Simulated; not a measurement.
## Do the potentials matter for GW? AlIn2N3 (Cmc2_1) at Γ

How far do the atomic datasets move the G0W0 levels of AlIn2N3 (Cmc2_1)?

Program: an electronic-structure code. Level of theory: G0W0 on PBE, plane waves, several kinds of atomic data. Results are calculated unless marked as measured.

This is a report of a sequence of runs, with most program output left out.

### Step 1. Starting point

The structure is orthorhombic, space group Cmc2_1 (No. 36). Conventional cell: a = 10.296 Å, b = 5.926 Å, c = 5.500 Å, α = 90.00°, β = 90.00°, γ = 90.00°. Al has 4 N at 1.90 to 1.92 Å nearest. In has 4 N at 2.18 to 2.20 Å nearest. Nearest to N lie 1 Al at 1.90 Å and 3 In at 2.18 to 2.20 Å. Nearest to N lie 2 Al at 1.91 to 1.92 Å and 2 In at 2.19 Å. Farther neighbours and most contacts between anions are not listed.

As a file:

```cif
data_structure
_symmetry_space_group_name_H-M 'P 1'
_symmetry_Int_Tables_number 1
_cell_length_a 5.9398
_cell_length_b 5.9398
_cell_length_c 5.5000
_cell_angle_alpha 90.000
_cell_angle_beta 90.000
_cell_angle_gamma 59.843
_cell_volume 167.79
loop_
_atom_site_label
_atom_site_type_symbol
_atom_site_fract_x
_atom_site_fract_y
_atom_site_fract_z
_atom_site_occupancy
Al1 Al 0.34124 0.65876 0.98922 1
Al2 Al 0.65876 0.34124 0.48922 1
In3 In 0.98830 0.33541 0.98712 1
In4 In 0.66459 0.01171 0.98712 1
In5 In 0.01171 0.66459 0.48712 1
In6 In 0.33541 0.98830 0.48712 1
N7 N 0.96886 0.33296 0.38564 1
N8 N 0.66704 0.03114 0.38564 1
N9 N 0.03114 0.66704 0.88564 1
N10 N 0.33296 0.96886 0.88564 1
N11 N 0.36864 0.63136 0.33727 1
N12 N 0.63136 0.36864 0.83727 1
```

The cell and positions are those that the Materials Project relaxed with its own functionals (PBE, PBE+U or r2SCAN), kept fixed.

### Step 2. PAW set soft_1 data

Now the one-shot GW correction: screening in the RPA, then the self-energy of the levels asked for. This step takes PAW set soft_1 files.

This step: G0W0 on PBE, plane waves, PAW; PAW set soft_1.

input.yaml reads:

```yaml
crystal:
  lattice:
    - [5.1481021059, -2.9628729689, 0.0]
    - [5.1481021059, 2.9628729689, 0.0]
    - [0.0, 0.0, 5.500038]
  atoms:
    - { symbol: Al, position: [0.341243, 0.658757, 0.989218] }
    - { symbol: Al, position: [0.658757, 0.341243, 0.489218] }
    - { symbol: In, position: [0.988295, 0.335413, 0.987121] }
    - { symbol: In, position: [0.664587, 0.011705, 0.987121] }
    - { symbol: In, position: [0.011705, 0.664587, 0.487121] }
    - { symbol: In, position: [0.335413, 0.988295, 0.487121] }
    - { symbol: "N", position: [0.968855, 0.332959, 0.385637] }
    - { symbol: "N", position: [0.667041, 0.031145, 0.385637] }
    - { symbol: "N", position: [0.031145, 0.667041, 0.885637] }
    - { symbol: "N", position: [0.332959, 0.968855, 0.885637] }
    - { symbol: "N", position: [0.368643, 0.631357, 0.337266] }
    - { symbol: "N", position: [0.631357, 0.368643, 0.837266] }
kpoints:
  mp_grid: { grid: [3, 3, 2] }
hamiltonian:
  xc: pbe
  pseudopotentials: { kind: paw, paw: { folder: soft_1 } }
scf:
  occupations: { method: fixed }
gw:
  n_empty_bands: 699
  ecut_chi: 150.0
  qp_bands: [v6, c3]
  qp_kpoints: [[0, 0, 0]]
  screening: { model: contour_deformation }
```

The run is started by

```bash
dft run input.yaml --threads 2 --pin off --max-ram 92160MiB --backend cuda --events-out ev --progress --plain --runs-dir out --devices 1 --max-vram 13GiB
```

Wall time 13 s (1 × NVIDIA H100 80GB HBM3 (shared by 6 runs) with 2 threads of AMD EPYC 7R13 (Zen 3), shared host); peak memory 1.7 GiB.

This step gave:

```
bands summed                                 : 743
RPA ε∞ on this mesh (eigenvalues)            : 14.09, 14.47, 14.81
plane waves in the screening matrix          : 689
q-points in the mesh                         : 18
least direct G0W0 gap on the computed points : 1.477 eV
```

### Step 3. Hard PAW data

This step: G0W0 on PBE, plane waves, PAW.

Edit input.yaml of step 2 so:

```diff
@@ -22,3 +22,3 @@
   xc: pbe
-  pseudopotentials: { kind: paw, paw: { folder: soft_1 } }
+  pseudopotentials: { kind: paw, source: dft }
 scf:
```

It took 28 s on 1 × NVIDIA H100 80GB HBM3 (shared by 6 runs) with 2 threads; peak memory 2.8 GiB.

Numbers from this step:

* bands summed: 767
* RPA ε∞ on this mesh (eigenvalues): 13.95, 14.30, 14.63
* plane waves in the screening matrix: 689
* q-points in the mesh: 18
* least direct G0W0 gap on the computed points: 1.477 eV

### Step 4. Norm-conserving data

This step: G0W0 on PBE, plane waves, norm-conserving pseudopotentials.

Edit input.yaml of step 3 so:

```diff
@@ -22,3 +22,3 @@
   xc: pbe
-  pseudopotentials: { kind: paw, source: dft }
+  pseudopotentials: { kind: nc }
 scf:
```

It took 21 s on 1 × NVIDIA H100 80GB HBM3 (shared by 6 runs) with 2 threads; peak memory 3.6 GiB; 31 s of CPU time.

Numbers from this step:

| Item | Value |
| --- | --- |
| bands summed | 743 |
| RPA ε∞ on this mesh (eigenvalues) | 14.10, 14.46, 14.78 |
| plane waves in the screening matrix | 689 |
| least direct G0W0 gap on the computed points | 1.522 eV |

### Step 5. All-electron data

This step: G0W0 on PBE, plane waves, all-electron datasets made for the crystal.

Edit input.yaml of step 4 so:

```diff
@@ -22,3 +22,3 @@
   xc: pbe
-  pseudopotentials: { kind: nc }
+  pseudopotentials: { kind: all_electron }
 scf:
```

The job ended after 1.7 min (1 × NVIDIA H100 80GB HBM3 (shared by 6 runs) with 2 threads; peak memory 11 GiB).

Numbers from this step:

```yaml
bands_summed: 831
rpa_eps_infinity_on_this_mesh_eigenvalues: 13.93, 14.28, 14.60
plane_waves_in_the_screening_matrix: 689
least_direct_g0w0_gap_on_the_computed_points: 1.475 eV
```

### Step 6. The levels at Γ

PBE levels at Γ, in eV from the top filled level at Γ, which need not be the valence top:

```
band  PAW set soft_1  hard PAW  norm-conserving  all-electron
  v6          -1.967    -1.969           -1.972        -1.969
  v5          -0.600    -0.601           -0.602        -0.601
  v4          -0.585    -0.586           -0.588        -0.586
  v3          -0.046    -0.045           -0.045        -0.045
  v2          -0.012    -0.012           -0.012        -0.012
  v1           0.000     0.000            0.000         0.000
  c1           0.879     0.886            0.881         0.887
  c2           3.422     3.425            3.418         3.425
  c3           4.977     4.978            4.976         4.978
```

G0W0 levels at Γ, in eV from the top filled level at Γ, which need not be the valence top:

```
band  PAW set soft_1  hard PAW  norm-conserving  all-electron
  v6          -2.135    -2.141           -2.129        -2.140
  v5          -0.668    -0.672           -0.665        -0.671
  v4          -0.649    -0.652           -0.648        -0.651
  v3          -0.072    -0.075           -0.066        -0.075
  v2          -0.017    -0.018           -0.015        -0.018
  v1           0.000     0.000            0.000         0.000
  c1           1.477     1.477            1.522         1.475
  c2           4.127     4.139            4.178         4.139
  c3           5.510     5.513            5.528         5.512
```

Times are wall times on 1 × NVIDIA H100 80GB HBM3 (shared by 6 runs) with 2 threads of AMD EPYC 7R13 (Zen 3), shared host, good to a factor of about two.

```
           data  cutoff (eV)  plane waves  electrons     time  host memory (GiB)
 PAW set soft_1          420         3247       88.0     13 s                1.7
       hard PAW          900        10301      136.0     28 s                2.8
norm-conserving         1240        16635       88.0     21 s                3.6
   all-electron         2805        56607      264.0  1.7 min                 11
```

### Step 7. Outcome

```yaml
paw_set_soft_1: direct gap at Γ 1.48 eV (start 0.88 eV)
hard_paw: direct gap at Γ 1.48 eV (start 0.89 eV)
norm_conserving: direct gap at Γ 1.52 eV (start 0.88 eV)
all_electron: direct gap at Γ 1.48 eV (start 0.89 eV)
settings: 3×3×2 mesh, 699 empty bands, screening to 150 eV
```

Against the all-electron run, the direct G0W0 gap at Γ differs by +0.002 eV (PAW set soft_1), +0.002 eV (hard PAW) and +0.05 eV (norm-conserving), and the starting gap by −0.01, −0.001 and −0.01 eV. The largest difference in any level is +0.05 eV, for c1 on norm-conserving data. All runs share mesh, empty bands and screening cutoff, which are modest; harder data converge more slowly in bands, so part of the differences is basis error. The many-body steps are scalar-relativistic: spin-orbit coupling is not in them.

[Paths, hosts, dates, memory and timing lines, banners, echoed tables and standing remarks are left out of the program output.]

[Logs are printed without paths, hosts, clocks, repeated set-up lines and the standing remarks that a program may print on its own settings, such as how far it seeks lower states.]

[Runs of the session that timed out or met a known fault of the program may be left out.]

[Cells called generated may have been cut or substituted from an entry of the Crystallography Open Database or the Materials Project.]

[Hosts, paths, dates, database ids (printed as entryN), source tags and the programs' standing remarks are cut or masked in the printed files.]
